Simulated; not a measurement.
# The vacancy V_Li (site 2) in Li5SbO5 (C2/m) at charge +1, part 2 of 2

One charge state (+1) of a vacancy in Li5SbO5 (C2/m), run in a cell of 88 host atoms with 1 Li taken out.

Plane-wave PAW DFT, PBEsol; relaxation and single points of a defect supercell at fixed charge in a uniform background.

So far: Set-up; Geometry, PBEsol.

**3. Single point on the relaxed structure**

Level of this step: plane-wave PAW DFT, PBEsol; single point of a charged defect supercell on the structure relaxed with PBEsol.

Defect states can disperse in a cell of this size, so the energy is taken again at a 2×2×2 shifted mesh, on the relaxed structure. This run also reports how far each state near the gap is spread, and the spin density at the nuclei.

The sampling is now a 2×2×2 shifted mesh.

Input file qp1_M2.point/input.yaml:

```yaml
crystal:
  checkpoint: "../qp1_M2.relax_smeared.run"
  host: checkpoint
total_charge: 1
basis:
  ecutwfc: 420
  xc_grid: 2
hamiltonian:
  xc: pbesol
kpoints:
  mp_grid: { grid: [2, 2, 2], shift: [0.5, 0.5, 0.5] }
magnetization:
  spin_polarized: true
  initial_magnetization: 2
  spin_locking: { lock_magnetization: hard }
scf:
  occupations: { method: fermi_dirac, width: 0.01 }
  max_iter: 60
output:
  forces: true
  eigenvalues: true
  charged_corrections:
    epsilon: [3.28, 3.42, 3.24]
    static_epsilon: [[14.06, 0.0, 0.71], [0.0, 11.71, 0.0], [0.71, 0.0, 10.3]]
    defect_position: [0.5, 0.5, 0.75]
  eigenstates: { localisation: true }
  populations: true
  efg: {}
checkpoint:
  read: "../qp1_M2.relax_smeared.run"
  write: "../qp1_M2.point.run"
  compress: false
  write_wavefunctions: false
  write_every: 100000
```

Command:

```bash
$ dft run input.yaml --threads 4 --pin off --max-ram 7536MiB --backend cpu --events-out ev --progress --plain --runs-dir out
```

Numbers of over 12 decimals in the logs are rounded to 6 here.

What it wrote:

```text
[...]
crystal.checkpoint: the structure is that of <dir>, a `relax` run, at its step 6: its result, under pbesol at a charge of 1 e; 87 atoms read, 0 with a starting moment; crystal.structure_sha256 for this input is
Sb: output.efg is read without spin–orbit coupling, which moves field gradients at and beside such atoms by some per cent and up to a factor of two; PAW files take it under magnetization.noncollinear and magnetization.spin_orbit
[...]
Crystal: 87 atoms, lattice volume = 855.080 Å³
Basis set: ecut = 420 eV, 16739 PW (Γ), exchange–correlation on 144×144×160 points (8 copies of the dense FFT grid, shifted against one another)
Bands: 326, of which v1, the nominal top of the filled ones, is band 238 counted from 1 (237 counted from 0)
Symmetry: 1 space group operations
[...]
k-points: 4 of 8 (time reversal used)
[...]
Stability of the state it starts from, as read at its close in the collinear treatment: not read negative (Ritz values of 1 − χ₀K, real part plus size of imaginary part, from 0.90 to 1.1, by its mixing steps under no symmetry); [...]
Starting moments: Σ|m| = 2 μB on 87 of 87 sites; this step starts from the density that it was given
[...]
iter 1 solved again at ethr=1.33e-5 eV; its pass at ethr=3.10e-3 eV (dr2=6.33e-2 eV) is discarded
SCF iter   1: F=—  HF=-81682.477743 eV  |F-HF|=—  |Δ(HF+E_count)|=         —  Δρ=3.07e-3 (↑4.44e-4 ↓3.07e-3)  dr2=6.31e-2  dr2_m=1.81e-2  M=2.000 μB ∫|m|=2.209 μB  β_m=0.30  ethr=1.33e-5  ⟨swp⟩=13.6  Hψ=21053  notcnv=0  defer=51
[...]
spin=Collinear: Kerker preconditioning applied to the charge; magnetization (m = ρ↑ − ρ↓) channel mixes plain (no charge-response kernel on spin).
SCF iter   2: F=—  HF=-81682.473177 eV  |F-HF|=—  |Δ(HF+E_count)|=   4.57e-3  Δρ=1.61e-3 (↑4.97e-4 ↓1.61e-3)  dr2=1.46e-2  dr2_m=5.75e-3  M=2.000 μB ∫|m|=2.203 μB  β_m=0.42  ethr=1.32e-5  ⟨swp⟩=2.6  Hψ=3224  notcnv=0  defer=188
[...]
SCF iter  20: F=-81682.470140 eV  HF=-81682.470140 eV  |F-HF|=4.03e-9  |Δ(HF+E_count)|=  2.76e-10  Δρ=3.85e-7 (↑1.81e-7 ↓3.85e-7)  dr2=6.20e-9  dr2_m=3.24e-10  M=2.000 μB ∫|m|=2.201 μB  ethr=5.48e-12  ⟨swp⟩=2.0  Hψ=4544  notcnv=0
SCF 1 converged in 20 iterations: F = -81682.470140 eV  dr2 = 6.20e-9
[...]
SCF converged after 20 iterations
[...]
Magnetization: 2.0000 μB (239.0000 up, 237.0000 down)
Absolute magnetization: 2.2016 μB (∫|ρ↑−ρ↓|, with the PAW one-centre terms)
[...]
Per-site moments (μB) at R_I (Å): [(-0.000255461, 0.805248), (-7.941131728280024e-5, 0.805984), (0.000927329, 0.807534), [... 84 left out ...]
Free energy (F): -81682.470140 eV
[...]
Internal energy: -81682.459491 eV  (E = F + TS)
E sigma→0 (E₀):  -81682.464816 eV
Entropy (-TS):   -0.010650 eV (-0.122 meV/atom)
Fermi energy:    4.746631 (↑ 6.458362, ↓ 4.746631) eV
[...]
--- Forces (eV/Å), atoms counted from 1 ---
  atom   1  Li    -0.02144566    -0.00033865     0.00651718
  atom   2  Li     0.00002294    -0.00087216     0.00031911
  [... 13 atoms left out ...]
  atom  16  Li     0.00697322     0.00205927    -0.01083695
  [... 3 atoms left out ...]
  atom  20  O      0.03094882     0.00240549     0.01808971
  [... 1 atom left out ...]
  atom  22  O      0.03751531    -0.00077972    -0.04600382
  [... 13 atoms left out ...]
  atom  36  Li    -0.00671712     0.01098613     0.00702751
  [... 21 atoms left out ...]
  atom  58  Li    -0.00638752    -0.01020843     0.00897328
  [... 13 atoms left out ...]
  atom  72  Sb    -0.01175473     0.00329787     0.02395918
  [... 5 atoms left out ...]
  atom  78  Li    -0.00650605     0.00111636     0.01175620
  [... 3 atoms left out ...]
  atom  82  Sb     0.01058443     0.00293137    -0.02571525
  atom  83  O     -0.03756189    -0.00046578     0.04619012
  [... 2 atoms left out ...]
  atom  86  O     -0.03098739     0.00216318    -0.01655799
  [... 1 atom left out ...]
  max |Σ_I F_I| component: 2.51e-5 eV/Å
--- PAW observables at the nuclei: V_zz in 10²¹ V/m², potentials from the cell's mean, atoms counted from 1 ---
  [... 30 lines on atoms farther from the defect left out ...]
  atom  16  Li V_zz =    +0.089107   η = 0.8484   by run symmetry: allowed
            electrostatic potential = -169.713644 V   contact ρ = 93.073328 e/Å³   contact ρ_s (e/Å³): all electrons +0.000734, valence +0.000843
  [... 6 lines on atoms farther from the defect left out ...]
  atom  20  O  V_zz =    +7.167829   η = 0.3453   by run symmetry: allowed
[...]
atom  22  O  V_zz =    +7.290993   η = 0.4167   by run symmetry: allowed
[...]
atom  36  Li V_zz =    -0.142096   η = 0.9635   by run symmetry: allowed
[...]
atom  58  Li V_zz =    -0.147576   η = 0.8670   by run symmetry: allowed
[...]
atom  72  Sb V_zz =   +17.061133   η = 0.2107   by run symmetry: allowed
[...]
atom  78  Li V_zz =    +0.089157   η = 0.8436   by run symmetry: allowed
[...]
atom  82  Sb V_zz =   +17.063924   η = 0.2109   by run symmetry: allowed
[...]
atom  83  O  V_zz =    +7.289921   η = 0.4169   by run symmetry: allowed
[...]
atom  86  O  V_zz =    +7.166684   η = 0.3426   by run symmetry: allowed
[...]
--- Charged-cell corrections in eV (Makov–Payne, q = +1.000 e, ε = [3.280, 3.420, 3.240] of the electrons, [[14.060, 0.000, 0.710], [0.000, 11.710, 0.000], [0.710, 0.000, 10.300]] with the ions) ---
[...]
F Makov-Payne    = n/a  (the rows are of the electrons' constant alone; dft place-levels tells what screens the charge)
[...]
--- Band table (eV; the first three rows and the last of 8) ---
[...]
[... further k-points left out ...]
--- Löwdin populations: 87 sites ---
  site symbol       q [e]    m [muB]
     0     Li      2.2565    -0.0010
     1     Li      2.2430    -0.0010
  [... 13 atoms left out ...]
    15     Li      2.2531    -0.0016
  [... 3 atoms left out ...]
    19      O      6.9796     0.1536
  [... 1 atom left out ...]
    21      O      6.9926     0.1371
  [... 13 atoms left out ...]
    35     Li      2.2536    -0.0014
  [... 21 atoms left out ...]
    57     Li      2.2537    -0.0014
  [... 13 atoms left out ...]
    71     Sb     12.8298    -0.0144
  [... 5 atoms left out ...]
    77     Li      2.2531    -0.0016
  [... 3 atoms left out ...]
    81     Sb     12.8296    -0.0144
    82      O      6.9925     0.1371
  [... 2 atoms left out ...]
    85      O      6.9796     0.1535
  [... 1 atom left out ...]
  spilling = 0.009216 (of n_electrons = 476.000000)
```

It took 6.7 min on 4 threads of Arm Neoverse V1, shared host; peak memory 5.5 GiB; 25 min of CPU time.

Under PBEsol at a 2×2×2 shifted mesh the largest force component on this structure is 0.05 eV/Å.

From eigenstates.tsv, first k-point; energies on the run's zero. The participation number counts the atoms that a state is spread over, of 87; bands count from 0.

```csv
spin,band,energy (eV),occupation,participation,largest share on,share
down,231,4.647,1.00,39.8,O22,0.04
down,232,4.681,1.00,17.8,O30,0.09
down,233,4.696,0.99,15.7,O84,0.09
down,234,4.718,0.94,19.6,O19,0.08
down,235,4.723,0.91,21.2,O30,0.08
down,236,4.749,0.44,29.8,O10,0.06
down,237,4.762,0.18,30.2,O30,0.05
down,238,4.852,0.00,15.7,O20,0.10
down,239,8.464,0.00,60.5,Sb39,0.03
down,240,8.789,0.00,55.3,Sb39,0.03
down,241,8.874,0.00,49.4,Sb6,0.04
up,233,4.617,1.00,18.1,O74,0.08
up,234,4.621,1.00,23.7,O30,0.08
up,235,4.638,1.00,21.6,O8,0.06
up,236,4.659,1.00,31.3,O8,0.05
up,237,4.690,1.00,30.9,O52,0.04
up,238,4.693,1.00,25.6,O10,0.07
up,239,8.434,0.00,60.6,Sb39,0.03
up,240,8.752,0.00,55.1,Sb82,0.03
up,241,8.839,0.00,49.5,Sb6,0.04
up,242,9.055,0.00,45.2,Sb39,0.04
up,243,9.989,0.00,24.1,Li24,0.11
```

Valence electrons by atom (Löwdin), nearest atoms first, with the excess over far atoms of the same element, which can also hold differences between inequivalent host sites (the log counts sites from 0):

```csv
atom,distance from the centre (Å),electrons,excess
O83,2.06,6.993,-0.039
O22,2.07,6.993,-0.039
O20,2.30,6.980,-0.052
O86,2.30,6.980,-0.051
Li78,2.44,2.253,-0.002
Li16,2.44,2.253,-0.002
Sb72,2.89,12.830,-0.038
Sb82,2.90,12.830,-0.038
```

The largest moments in the atoms' spheres: O20 0.13, O86 0.13, O83 0.11, O22 0.11, O9 0.10, O76 0.10 μB.

Contact couplings A = (2/3) μ0 ge μB gN μN ρs / (2S h), for each element's most abundant magnetic isotope:

```csv
atom,isotope,distance from the centre (Å),contact spin density (e/Å³),A (MHz)
Sb82,121Sb,2.90,-0.856,-68.3
Sb72,121Sb,2.89,-0.856,-68.3
Sb39,121Sb,5.15,-0.274,-21.8
Sb50,121Sb,5.14,-0.273,-21.8
Sb28,121Sb,5.14,-0.272,-21.7
Sb61,121Sb,5.15,-0.270,-21.5
Sb17,121Sb,4.97,-0.250,-20.0
Sb6,121Sb,4.96,-0.250,-19.9
Li68,7Li,5.80,-0.0162,-2.1
O20,17O,2.30,0.0411,-1.8
```

**4. A twin run**

A result that moves with a numerical setting isn't converged in it, so settings are changed against the first run's last step.

Input file qp1_M2.try0/input.yaml:

```yaml
crystal:
  lattice:
    - [9.67252098, -4.02857631, -0.00426999]
    - [9.67252098, 4.02857631, -0.00426999]
    - [-3.76185093, 0.0, 10.97365032]
  atoms:
    - { symbol: Li, position: [0.14666339, 0.14682647, 0.32986351] }
    - { symbol: Li, position: [0.00071732, -0.00090302, 0.24962403] }
[... 13 atom lines left out ...]
    - { symbol: Li, position: [0.36666414, 0.3665001, 0.67923779] }
[... 3 atom lines left out ...]
    - { symbol: O, position: [0.41660992, 0.41276113, 0.84915606] }
[... 1 atom line left out ...]
    - { symbol: O, position: [0.42510156, 0.4247562, 0.57627939] }
[... 13 atom lines left out ...]
    - { symbol: Li, position: [0.34479859, 0.83848801, 0.92737389] }
    - { symbol: Li, position: [0.16121584, 0.65499404, 0.57182348] }
[... 20 atom lines left out ...]
    - { symbol: Li, position: [0.8388333, 0.34519827, 0.92791235] }
    - { symbol: Li, position: [0.65461653, 0.16107441, 0.5714297] }
[... 12 atom lines left out ...]
    - { symbol: Sb, position: [0.49855757, 0.49867139, -0.00162103] }
[... 5 atom lines left out ...]
    - { symbol: Li, position: [0.63328084, 0.63313732, 0.82001018] }
[... 3 atom lines left out ...]
    - { symbol: Sb, position: [0.50112913, 0.50125893, 0.50089507] }
    - { symbol: O, position: [0.57525976, 0.5744928, 0.92298807] }
[... 2 atom lines left out ...]
    - { symbol: O, position: [0.58646066, 0.58378967, 0.65010488] }
    - { symbol: O, position: [0.92793287, 0.92881343, 0.58696361] }
  host:
    repeats: [2, 2, 2]
    atoms:
      - { symbol: Li, position: [0.28832333, 0.28832333, 0.65709259] }
      - { symbol: Li, position: [0.0, 0.0, 0.5] }
      # ... 9 more atoms of the perfect host
total_charge: 1
basis:
  ecutwfc: 420
  xc_grid: 2
hamiltonian:
  xc: pbesol
kpoints:
  mp_grid: { grid: [1, 1, 1], shift: [0.25, 0.25, 0.25] }
magnetization:
  spin_polarized: true
  initial_magnetization: 2
  spin_locking: { lock_magnetization: hard }
scf:
  occupations: { method: cold, width: 0.001 }
  convergence: { dr2_threshold: 1.0e-11 }
  max_iter: 60
output:
  forces: true
  eigenvalues: true
  charged_corrections:
    epsilon: [3.28, 3.42, 3.24]
    static_epsilon: [[14.06, 0.0, 0.71], [0.0, 11.71, 0.0], [0.71, 0.0, 10.3]]
    defect_position: [0.5, 0.5, 0.75]
```

What it wrote:

```text
[...]
Crystal: 87 atoms, lattice volume = 855.080 Å³
Basis set: ecut = 420 eV, 16739 PW (Γ), exchange–correlation on 144×144×160 points (8 copies of the dense FFT grid, shifted against one another)
Bands: 326, of which v1, the nominal top of the filled ones, is band 238 counted from 1 (237 counted from 0)
Symmetry: 1 space group operations
[...]
k-points: 1
[...]
Starting moments: Σ|m| = 2 μB on 87 of 87 sites
[...]
SCF iter   1: F=—  HF=-81701.037965 eV  |F-HF|=—  |Δ(HF+E_count)|=         —  Δρ=4.41e-2 (↑3.89e-2 ↓4.41e-2)  dr2=6.52e1  dr2_m=6.38e-1  M=2.000 μB ∫|m|=2.064 μB  β_m=0.30  ethr=3.10e-3  ⟨swp⟩=5.0  Hψ=2566  notcnv=0  defer=102
[...]
SCF iter  48: F=-81682.529585 eV  HF=-81682.529585 eV  |F-HF|=1.46e-11  |Δ(HF+E_count)|=  1.46e-11  S|Δr|=    0.00e0  Δρ=7.62e-9 (↑4.53e-9 ↓7.62e-9)  dr2=5.50e-13  dr2_m=1.55e-13  M=2.000 μB ∫|m|=2.219 μB  ethr=1.00e-12  ⟨swp⟩=2.0  Hψ=1454  notcnv=0
SCF 1 converged in 48 iterations: F = -81682.529585 eV  dr2 = 5.50e-13
[...]
this state was not tested for a lower state beside it, because cold or Methfessel-Paxton smearing, or corrected tetrahedra, fill the levels in a way that the test cannot read (fill_not_monotonic; see scf.lower_state_search)
SCF converged after 48 iterations
Magnetization: 2.0000 μB (239.0000 up, 237.0000 down)
Absolute magnetization: 2.2190 μB (∫|ρ↑−ρ↓|, with the PAW one-centre terms)
[...]
Per-site moments (μB) at R_I (Å): [(-0.000274826, 0.805248), (-9.312024101222449e-5, 0.805984), (0.000804584, 0.807534), [... 84 left out ...]
Free energy (F): -81682.529585 eV
[...]
Internal energy: -81682.529373 eV  (E = F + TS)
E sigma→0 (E₀):  -81682.529515 eV
Entropy (-TS):   -0.000212 eV (-0.002 meV/atom)
Fermi energy:    4.748525 (↑ 6.570198, ↓ 4.748525) eV
Step filling:    the computed levels leave a gap of 3.7343 eV = 3734.3 smearing widths at the electron count (spin ↑); [...]
[...]
--- Forces (eV/Å), atoms counted from 1 ---
  atom   1  Li     0.00946813     0.00150701    -0.00231286
  atom   2  Li     0.00005714     0.00089223     0.00038202
  [... 13 atoms left out ...]
  atom  16  Li    -0.00325701    -0.00146443     0.00443077
  [... 3 atoms left out ...]
  atom  20  O      0.00785372    -0.00307145     0.00965249
  [... 1 atom left out ...]
  atom  22  O     -0.00305261    -0.00315994     0.01644864
  [... 13 atoms left out ...]
  atom  36  Li     0.00320814     0.00158533     0.00755344
  [... 21 atoms left out ...]
  atom  58  Li     0.00301580    -0.00281995    -0.00367352
  [... 13 atoms left out ...]
  atom  72  Sb    -0.00941092    -0.00321837    -0.00306418
  [... 5 atoms left out ...]
  atom  78  Li     0.00377352    -0.00212006    -0.00355058
  [... 3 atoms left out ...]
  atom  82  Sb     0.00820113    -0.00383035     0.00131683
  atom  83  O      0.00279956    -0.00295032    -0.01625013
  [... 2 atoms left out ...]
  atom  86  O     -0.00785983    -0.00251702    -0.00805775
  [... 1 atom left out ...]
  max |Σ_I F_I| component: 3.48e-7 eV/Å
[...]
--- Band table (eV) ---
[...]
```

Run time: 2.2 min. Hardware: 4 threads; peak memory 3 GiB.

The change under test: scf.occupations.width = null (was 0.01), scf.occupations.method = "tetrahedron_uncorrected" (was "fermi_dirac"), scf.convergence.dr2_threshold = 1e-11, scf.occupations.method = "cold" (was "tetrahedron_uncorrected") and scf.occupations.width = 0.001. Keys that steer the run, such as step limits, occupations and the start, can differ too, as the input shows.

The energy moves by 0.015 eV against the sound run on this structure.

From the caveats of place-levels on the PBEsol run of this state at a 2×2×2 shifted mesh, each cut to its opening words:

- charge +1 (2 μB): it parts from the run at its places by a charge that spreads by about 5.3 Å along one vector (1.9 Å or more is wide), by its potential at epsilon [3.28, 3.42, [...]
- charge +1 (2 μB): a band-filling correction moves a carrier to the host's band edge, which changes its energy by -0.199 eV
- charge +1 (2 μB): its displacements don't fall off away from the defect: farther atoms stand 0.074 Å off the host's places

**5. Outcome**

| Item | Value |
| --- | --- |
| charge | +1 |
| total moment | 2.00 μB, locked in the input |
| energy gained in the first finished relaxation of this state as set up | 1.55 eV, from the randomly displaced start |
| largest displacement from the ideal sites | 0.23 Å |
| atoms nearest to the centre | O 2.06, O 2.07, O 2.30, O 2.30, Li 2.44, Li 2.44 Å |
| states at the filling edge | filled in part |
| largest moment in an atom's sphere | 0.13 μB on O20; 1 other comes within a tenth of that |

In words: At charge +1 the cell relaxes by 1.55 eV from its start (a figure that depends in part on that start) in its first finished relaxation; after the last one (PBEsol) atoms stand up to 0.23 Å from the ideal sites. place-levels (PBEsol) holds charge +1 at 2 μB (lowest) and 0 μB (0.04 eV over the lowest), and puts (+1/0) at 0.00 eV (with band filling) above the valence top, with a gap of 3.13 eV. The energy fell by 1.547 eV from the randomly displaced start; against the sites as typed, O74 ends farthest off, by 0.23 Å, once the mean shift is taken out. Against a neutral run at the same places, place-levels reads the difference in charge as wide (5.30 Å where it is widest against the cell, wide from 1.90 Å); the carrier so read can be that of either run. Under PBEsol at a 2×2×2 shifted mesh, some levels at the filling edge are filled in part, under a smearing of 0.01 eV. Under PBEsol at a 2×2×2 shifted mesh, the place-levels run that reads this state adds a band-filling term of -0.20 eV, which it does where it finds carriers beyond a band edge of the host. Under PBEsol the spin or a carrier reads as spread out; as far as it is, those hyperfine couplings shrink as the cell grows and aren't those of a centre alone. Fixed occupations did not converge here, and a width of 0.01 eV did. Keep in mind: the images are only 8.1 Å apart; PBEsol makes the gap too small and tends to spread out bound carriers; spin–orbit coupling, which can matter with heavy atoms, is left out.

[Logs are printed without paths, hosts, clocks, repeated set-up lines and the standing remarks that a program may print on its own settings, such as how far it seeks lower states.]

[Hosts, paths, dates, database ids (printed as entryN), source tags and the programs' standing remarks are cut or masked in the printed files.]

[A defect's name tells the site on which it was built; relaxed atoms can leave that site.]

[For some hosts the program warned that the k-mesh of the response run may be too coarse for force constants and the static dielectric constant; such warnings are not shown here.]
